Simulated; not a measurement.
# Formation energy and levels of the vacancy V_Cs in CsBr (Pm-3m)

Charge states of V_Cs in CsBr (Pm-3m), set against the band edges. Model: a cell of 54 host atoms with 1 Cs taken out.

Method: place-levels on PBEsol runs: charge-transition levels and formation energies with image-charge correction and potential alignment at the atomic sites; PAW set soft_1.

**1. The starting structure**

The cell holds 53 atoms: 26 Cs and 27 Br. Its edges and angles: a = 12.728 Å, b = 12.728 Å, c = 12.728 Å, α = 90.0°, β = 90.0°, γ = 90.0°. It derives from CsBr (space group Pm-3m). Nearest the centre at fractional (0.667, 0.667, 0.667): Br28 at 3.67 Å, Br30 at 3.67 Å, Br46 at 3.67 Å, Br34 at 3.67 Å, Br36 at 3.67 Å, Br48 at 3.67 Å, Br52 at 3.67 Å, Br53 at 3.67 Å.

Known beforehand: the electronic dielectric constant, 2.98, and the static one, 12.13, from a response run on this crystal (DFPT, PBEsol) at that run's own cell.

The cell's shortest repeat is 12.7 Å.

**2. What was run first**

Levels follow from differences of total energies between charge states, each relaxed by itself.

Each atom starts 0.05 Å or so off its site in a random direction: a symmetric start keeps its symmetry, and would miss off-centre moves and Jahn–Teller distortions. Forces are taken at one point at (¼, ¼, ¼). The cell holds 1 electron more than the neutral one, with a uniform background that keeps it neutral on the whole.

The sampling was tested on the host first: at the k-points planned (1x1x1 shifted 0.25 0.25 0.25) its energy lies 0.000 eV an atom from the dense-mesh value, under the bound of 0.02 eV set for this test; that bounds the host's error, not the defect's.

One state's input; the others differ in charge, spin, start and seed, and in occupations where the table says so.

Input file qm1.relax/input.yaml:

```yaml
crystal:
  lattice:
    - [12.72793179, 0.0, 0.0]
    - [0.0, 12.72793179, 0.0]
    - [0.0, 0.0, 12.72793179]
  atoms:
    - { symbol: Cs, position: [0.0, 0.0, 0.0] }
    - { symbol: Br, position: [0.16666667, 0.16666667, 0.16666667] }
[... 12 atom lines left out ...]
    - { symbol: Cs, position: [0.0, 0.66666667, 0.33333333] }
[... 1 atom line left out ...]
    - { symbol: Cs, position: [0.0, 0.66666667, 0.66666667] }
[... 10 atom lines left out ...]
    - { symbol: Br, position: [0.5, 0.5, 0.5] }
    - { symbol: Cs, position: [0.33333333, 0.33333333, 0.66666667] }
    - { symbol: Br, position: [0.5, 0.5, 0.83333333] }
[... 2 atom lines left out ...]
    - { symbol: Cs, position: [0.33333333, 0.66666667, 0.33333333] }
    - { symbol: Br, position: [0.5, 0.83333333, 0.5] }
    - { symbol: Cs, position: [0.33333333, 0.66666667, 0.66666667] }
    - { symbol: Br, position: [0.5, 0.83333333, 0.83333333] }
[... 2 atom lines left out ...]
    - { symbol: Cs, position: [0.66666667, 0.0, 0.33333333] }
[... 1 atom line left out ...]
    - { symbol: Cs, position: [0.66666667, 0.0, 0.66666667] }
[... 1 atom line left out ...]
    - { symbol: Cs, position: [0.66666667, 0.33333333, 0.0] }
[... 1 atom line left out ...]
    - { symbol: Cs, position: [0.66666667, 0.33333333, 0.33333333] }
    - { symbol: Br, position: [0.83333333, 0.5, 0.5] }
    - { symbol: Cs, position: [0.66666667, 0.33333333, 0.66666667] }
    - { symbol: Br, position: [0.83333333, 0.5, 0.83333333] }
    - { symbol: Cs, position: [0.66666667, 0.66666667, 0.0] }
[... 1 atom line left out ...]
    - { symbol: Cs, position: [0.66666667, 0.66666667, 0.33333333] }
    - { symbol: Br, position: [0.83333333, 0.83333333, 0.5] }
    - { symbol: Br, position: [0.83333333, 0.83333333, 0.83333333] }
  host:
    repeats: [3, 3, 3]
    atoms:
      - { symbol: Cs, position: [0.0, 0.0, 0.0] }
      - { symbol: Br, position: [0.5, 0.5, 0.5] }
total_charge: -1
basis:
  ecutwfc: 420
  xc_grid: 2
hamiltonian:
  xc: pbesol
  pseudopotentials: { kind: paw, paw: { folder: soft_1 }, xc_functional: pbe }
kpoints:
  mp_grid: { grid: [1, 1, 1], shift: [0.25, 0.25, 0.25] }
scf:
  occupations: { method: fixed }
  max_iter: 100
output:
  forces: true
  charged_corrections:
    epsilon: 2.98
    static_epsilon: 12.13
    defect_position: [0.666667, 0.666667, 0.666667]
relax:
  f_tol: 0.02
  max_steps: 80
  random_displacement: { amplitude: 0.05, seed: 3957 }
checkpoint:
  write: "../qm1.relax.run"
  compress: false
  write_wavefunctions: true
  write_every: 100000
```

Started as:

```
$ dft run input.yaml --threads 4 --pin off --max-ram 15073MiB --backend cpu --events-out ev --progress --plain --runs-dir out
```

Defect states can disperse in a cell of this size, so the energy is taken again at a 2×2×2 shifted mesh, on the relaxed structure.

The run of this state that the levels use, under PBEsol:

Input file qm1.point/input.yaml:

```yaml
crystal:
  checkpoint: "../qm1.relax.run"
  host: checkpoint
total_charge: -1
basis:
  ecutwfc: 420
  xc_grid: 2
hamiltonian:
  xc: pbesol
  pseudopotentials: { kind: paw, paw: { folder: soft_1 }, xc_functional: pbe }
kpoints:
  mp_grid: { grid: [2, 2, 2], shift: [0.5, 0.5, 0.5] }
scf:
  occupations: { method: fermi_dirac, width: 0.01 }
  max_iter: 100
output:
  forces: true
  eigenvalues: true
  charged_corrections:
    epsilon: 2.98
    static_epsilon: 12.13
    defect_position: [0.666667, 0.666667, 0.666667]
  eigenstates: { localisation: true }
  populations: true
  band_densities: [{ bands: [v1, v1] }, { bands: [c1, c1] }]
  write_density: true
  write_potential: true
  volumetric_format: npy
  elf: true
checkpoint:
  read: "../qm1.relax.run"
  write: "../qm1.point.run"
  compress: false
  write_wavefunctions: false
  write_every: 100000
```

Relaxations under PBEsol at one point at (¼, ¼, ¼); times on 4 threads of Arm Neoverse V1, shared host:

```csv
charge,moment (μB),occupations,outcome,steps,largest displacement against the far atoms (Å),time
−1,0,fixed,converged,4,0.20,1.7 min
0,1,fixed,not converged,2,-,7.5 min
0,1,fermi-dirac,converged,4,0.19,5.3 min
+1,0,fixed,not converged,-,-,2.2 min
+1,0,fermi-dirac,converged,5,0.18,3.1 min
+1,2,fixed,not converged,-,-,6.4 min
+1,2,fermi-dirac,converged,5,0.19,7.6 min
```

Single points under PBEsol at a 2×2×2 shifted mesh; times on 4 threads of Arm Neoverse V1, shared host:

```csv
charge,moment (μB),occupations,outcome,time
−1,0,fermi-dirac,converged,2.9 min
0,1,fermi-dirac,converged,7.2 min
+1,0,fermi-dirac,converged,3.5 min
+1,2,fermi-dirac,converged,7.9 min
```

Distances (Å) from the ideal centre to the nearest atoms after relaxation with PBEsol:

```csv
charge,moment (μB),1.,2.,3.,4.,5.,6.
−1,0,Br 3.80,Br 3.80,Br 3.80,Br 3.81,Br 3.81,Br 3.81
0,1,Br 3.79,Br 3.80,Br 3.80,Br 3.80,Br 3.80,Br 3.80
+1,0,Br 3.81,Br 3.81,Br 3.82,Br 3.82,Br 3.82,Br 3.82
+1,2,Br 3.81,Br 3.81,Br 3.82,Br 3.82,Br 3.82,Br 3.82
```

**3. Levels against the band edges, PBEsol**

A charged cell interacts with its images and the background, and its potential has another zero than the host's. place-levels removes the first by a point-charge model, screened by the static dielectric constant since the ions have relaxed around the charge, and the second by comparing potentials at atoms far from the defect.

The host is a run of the defect-free crystal in the same cutoffs, grids and k-points, so that basis and sampling errors cancel in part in the differences. The host is run in a cell of 2 atoms on a matching mesh. Its band edges are searched through the zone by a band path, so the gap is smaller than, or equal to, that on the mesh. Chemical potentials are energies per atom of Cs (bcc), run with the same functional and cutoff.

Input file levels.point.yaml:

```yaml
host:
  run: host.point.run
states: [qm1.point.run, q0_M1.point.run, qp1.point.run, qp1_M2.point.run]
geometry_from:
  qm1.point.run: qm1.relax.run
  q0_M1.point.run: q0_M1.relax_smeared.run
  qp1.point.run: qp1.relax_smeared.run
  qp1_M2.point.run: qp1_M2.relax_smeared.run
chemical_potentials:
  Cs:
    energy: -5585.927087
    dataset: "<sha256 of the dataset>"
epsilon: 2.98
static_epsilon: 12.13
vertical:
  - { from: qm1.point.run, to: qm1.point_neutral.run }
  - { from: qp1.point.run, to: qp1.point_neutral.run }
  - { from: qp1_M2.point.run, to: qp1_M2.point_neutral.run }
```

Started as:

```
$ dft place-levels levels.point.yaml -- --threads 4 --pin off --max-ram 15073MiB
```

Numbers of over 12 decimals in the logs are rounded to 6 here.

What it wrote:

```text
[... repeated set-up lines and file paths are left out, and long positions are rounded to six places ...]
(+1/0) 0.000 eV above the valence edge (-0.104 eV without the band-filling correction), 4.446 eV under the conduction edge
(0/-1) 0.067 eV above the valence edge, 4.379 eV under the conduction edge
formation energy of charge +1: +4.503 eV with the Fermi level at the valence edge
formation energy of charge 0: +4.503 eV with the Fermi level at the valence edge
formation energy of charge -1: +4.570 eV with the Fermi level at the valence edge
vertical -1 to 0: no energy, since no alignment is typed
  the change from vertical[0].from (qm1.point.run) to vertical[0].to (qm1.point_neutral.run): by its potential at epsilon 2.98 it stands at 0.666 0.666 0.666, with an rms radius of about 7.6 Å (4.4 4.4 4.4 Å across the planes of the cell's vectors); [...]
vertical +1 to 0: no energy, since no alignment is typed
  the change from vertical[1].from (qp1.point.run) to vertical[1].to (qp1.point_neutral.run): by its potential at epsilon 2.98 it stands at 0.666 0.666 0.668, with an rms radius of about 9.5 Å (5.5 5.5 5.5 Å across the planes of the cell's vectors); [...]
vertical +1 to 0: no energy, since no alignment is typed
  the change from vertical[2].from (qp1_M2.point.run) to vertical[2].to (qp1_M2.point_neutral.run): by its potential at epsilon 2.98 it stands at 0.666 0.666 0.666, with an rms radius of about 8.6 Å (5.0 5.0 5.0 Å across the planes of the cell's vectors); [...]
  edges by pbesol, gap 4.446 eV; the host is sampled to repeats of 36.00 Å
  the defect's cells are sampled to repeats of 36.00 Å, like sampling
  charge +1: -219214.0619 eV with its correction of -0.233 eV, at epsilon 12.13, aligned at sites: -0.3654 eV, mean over 27 atomic sites at or beyond 6.36 Å from the defect at [0.6667, 0.6667, 0.6667], with +0.000000 for the charge's moments and without [...]
  states[3] (qp1_M2.point.run): levels filled in part (TS 0.023 eV): its energy is of no whole electron's
  charge 0: +0.000 eV for its dipole among its images, +0.000 omitted
  states[1] (q0_M1.point.run): levels filled in part (TS 0.020 eV): its energy is of no whole electron's
  charge -1: -219207.5434 eV with its correction of +0.355 eV, at epsilon 12.13, aligned at sites: -0.2224 eV, mean over 27 atomic sites at or beyond 6.36 Å from the defect at [0.6667, 0.6667, 0.6667], with +0.000000 for the charge's moments and without [...]
  charge +1: states[2] (qp1.point.run) stands 0.003 eV higher, with a moment of 0.00 μB against 2.00
  states[2] (qp1.point.run): levels filled in part (TS 0.037 eV): its energy is of no whole electron's
  of states[3] (qp1_M2.point.run): it parts from the run at its places by a charge that spreads by about 5 Å along one vector (2.2 Å or more is wide), by its potential at epsilon 2.98, taken for that of held ions (one typed too small widens it), where the [...]
  of states[1] (q0_M1.point.run): its alignment with the host at atomic sites is doubtful: the mean over the far sites moves by +0.0583 eV from their farther parts to their nearer, more than 0.05 eV. [...]
  of states[0] (qm1.point.run): it parts from the run at its places by a charge that spreads by about 4.4 Å along one vector (2.2 Å or more is wide), by its potential at epsilon 2.98, taken for that of held ions (one typed too small widens it), where the cell [...]
  of states[2] (qp1.point.run): it parts from the run at its places by a charge that spreads by about 5.5 Å along one vector (2.2 Å or more is wide), by its potential at epsilon 2.98, taken for that of held ions (one typed too small widens it), where the cell [...]
  of vertical[0].from (qm1.point.run): it parts from the run at its places by a charge that spreads by about 4.4 Å along one vector (2.2 Å or more is wide), by its potential at epsilon 2.98, taken for that of held ions (one typed too small widens it), where [...]
  vertical[0].to (qm1.point_neutral.run): levels filled in part (TS 0.019 eV): its energy is of no whole electron's
  vertical[1].from (qp1.point.run): levels filled in part (TS 0.037 eV): its energy is of no whole electron's
  of vertical[1].from (qp1.point.run): it parts from the run at its places by a charge that spreads by about 5.5 Å along one vector (2.2 Å or more is wide), by its potential at epsilon 2.98, taken for that of held ions (one typed too small widens it), where [...]
  vertical[1].to (qp1.point_neutral.run): levels filled in part (TS 0.020 eV): its energy is of no whole electron's
  vertical[2].from (qp1_M2.point.run): levels filled in part (TS 0.023 eV): its energy is of no whole electron's
  of vertical[2].from (qp1_M2.point.run): it parts from the run at its places by a charge that spreads by about 5 Å along one vector (2.2 Å or more is wide), by its potential at epsilon 2.98, taken for that of held ions (one typed too small widens it), where [...]
  vertical[2].to (qp1_M2.point_neutral.run): levels filled in part (TS 0.020 eV): its energy is of no whole electron's
```

The job ended after 0.51 s (4 threads of Arm Neoverse V1, shared host).

Levels between the charges placed, in eV above the valence top:

```csv
,gap (eV),(+1/0),(0/−1)
PBEsol,4.45,0.00,0.07
```

Corrections by state:

```csv
charge,moment (μB),image terms and alignment (eV),band filling (eV),ε used,"over the lowest of its charge, as the program ranks them, band filling apart (eV)"
+1,2.0,-0.233,-0.104,12.13,0.000
0,1.0,0.000,-,-,0.000
−1,0.0,0.355,-,12.13,0.000
+1,0.0,-0.239,-,12.13,0.003
```

The charged structures listed were also run neutral, and place-levels reads from each pair, by the potential or the spins, how wide the charge is by which they differ; that can be the carrier of either run.

```csv
charge,rms radius (Å),spread where it is widest against the cell (Å),wide from (Å),reading
+1,8.6,5.00,2.20,wide
−1,7.6,4.41,2.20,wide
```

The neutral runs of these pairs need not share the spin of the lowest neutral state, and very wide values only mean spread over the cell.

From the program's caveats on the states, each cut to its opening words:

- charge +1 (2 μB): it parts from the run at its places by a charge that spreads by about 5 Å along one vector (2.2 Å or more is wide), by its potential at epsilon 2.98, taken for [...]
- charge +1 (2 μB): a band-filling correction moves a carrier to the host's band edge, which changes its energy by -0.104 eV
- charge 0 (1 μB): its alignment with the host at atomic sites is doubtful: the mean over the far sites moves by +0.0583 eV from their farther parts to their nearer, more than [...]
- charge −1: it parts from the run at its places by a charge that spreads by about 4.4 Å along one vector (2.2 Å or more is wide), by its potential at epsilon 2.98, taken [...]
- charge −1: its alignment with the host at atomic sites is doubtful: the mean over the far sites moves by +0.0984 eV from their farther parts to their nearer, more than [...]
- charge +1: it parts from the run at its places by a charge that spreads by about 5.5 Å along one vector (2.2 Å or more is wide), by its potential at epsilon 2.98, taken [...]
- charge +1: its alignment with the host at atomic sites is doubtful: the mean over the far sites moves by +0.0523 eV from their farther parts to their nearer, more than [...]

The host's formation energy from the elements is -1.782 eV per atom; it sets how far the chemical potentials can move.

Limit set by the element alone; other compounds of these elements are not counted. Chemical potentials from the elements' reference states: Br 0.00 eV, Cs -3.56 eV. Formation energies (Br-rich), with the Fermi level at the valence top and at the conduction bottom (gap 4.45 eV):

```csv
charge,at valence top (eV),at conduction bottom (eV),correction included (eV)
+1,0.94,5.39,-0.34
0,0.94,0.94,0.00
−1,1.01,-3.44,0.35
```

```tsv
Fermi level (eV)	lowest formation energy (eV)
0.00	0.94
0.40	0.60
0.81	0.20
1.21	-0.20
1.62	-0.61
2.02	-1.01
2.43	-1.42
2.83	-1.82
3.23	-2.23
3.64	-2.63
4.04	-3.03
4.45	-3.44
```

Limit set by the element alone; other compounds of these elements are not counted. Chemical potentials from the elements' reference states: Cs 0.00 eV, Br -3.56 eV. Formation energies (Cs-rich), with the Fermi level at the valence top and at the conduction bottom (gap 4.45 eV):

```csv
charge,at valence top (eV),at conduction bottom (eV),correction included (eV)
+1,4.50,8.95,-0.34
0,4.50,4.50,0.00
−1,4.57,0.12,0.35
```

Fermi level (eV), lowest formation energy (eV) and a bar:
```
     0.00       4.50 ##############################
     0.40       4.17 ############################
     0.81       3.76 #########################
     1.21       3.36 ######################
     1.62       2.96 ###################
     2.02       2.55 #################
     2.43       2.14 ##############
     2.83       1.74 ###########
     3.23       1.34 ########
     3.64       0.93 ######
     4.04       0.53 ###
     4.45       0.12
```

**4. Results**

```
gap of the host                                                          : 4.45 eV (PBEsol)
level (plus 1/0)                                                         : 0.00 eV above the valence top (-0.10 eV above the valence top without the band-filling term)
level (0/minus 1)                                                        : 0.07 eV above the valence top
lowest of the charges placed, just above the valence top (0.02 eV)       : 0
lowest of the charges placed, just below the conduction bottom (0.02 eV) : −1
lowest formation energy at mid-gap of the charges run, Br-rich           : -1.22 eV
lowest formation energy at mid-gap of the charges run, Cs-rich           : 2.35 eV
```

What this shows: Of the charges placed (−1, 0 and +1), the lowest changes at 0.07 eV (0/−1) above the valence top, in a gap of 4.45 eV. (0/−1) lies nearer to a band edge than the share of the finite-size correction in it (0.35 eV), and that correction holds for a localised charge alone. (0/−1) lies 0.07 eV from a band edge, less than the doubt on such levels. Charges below −1 were not placed, so these runs say nothing of levels that involve them. States placed: +1 at 2 μB and 0 μB; 0 at 1 μB; −1 at 0 μB. Other spin states or structures, where not listed, weren't placed. The program finds carriers beyond a band edge of the host and adds a band-filling term at charge +1 (-0.10 eV); steps to such a charge show no bound level, and a defect level inside a band would be read the same way. The program doubts the alignment of potentials for at least one state, a sign that the cell is small. Limits: PBEsol makes the gap too small and tends to spread out bound carriers; spin–orbit coupling, which can matter with heavy atoms, is left out.

[Logs are printed without paths, hosts, clocks, repeated set-up lines and the standing remarks that a program may print on its own settings, such as how far it seeks lower states.]

[Hosts, paths, dates, database ids (printed as entryN), source tags and the programs' standing remarks are cut or masked in the printed files.]

[Where a table of states has a column of steps, it counts the stored structures, which are thinned; the runs took as many ionic steps or more.]

[A defect's name tells the site on which it was built; relaxed atoms can leave that site.]

[For some hosts the program warned that the k-mesh of the response run may be too coarse for force constants and the static dielectric constant; such warnings are not shown here.]
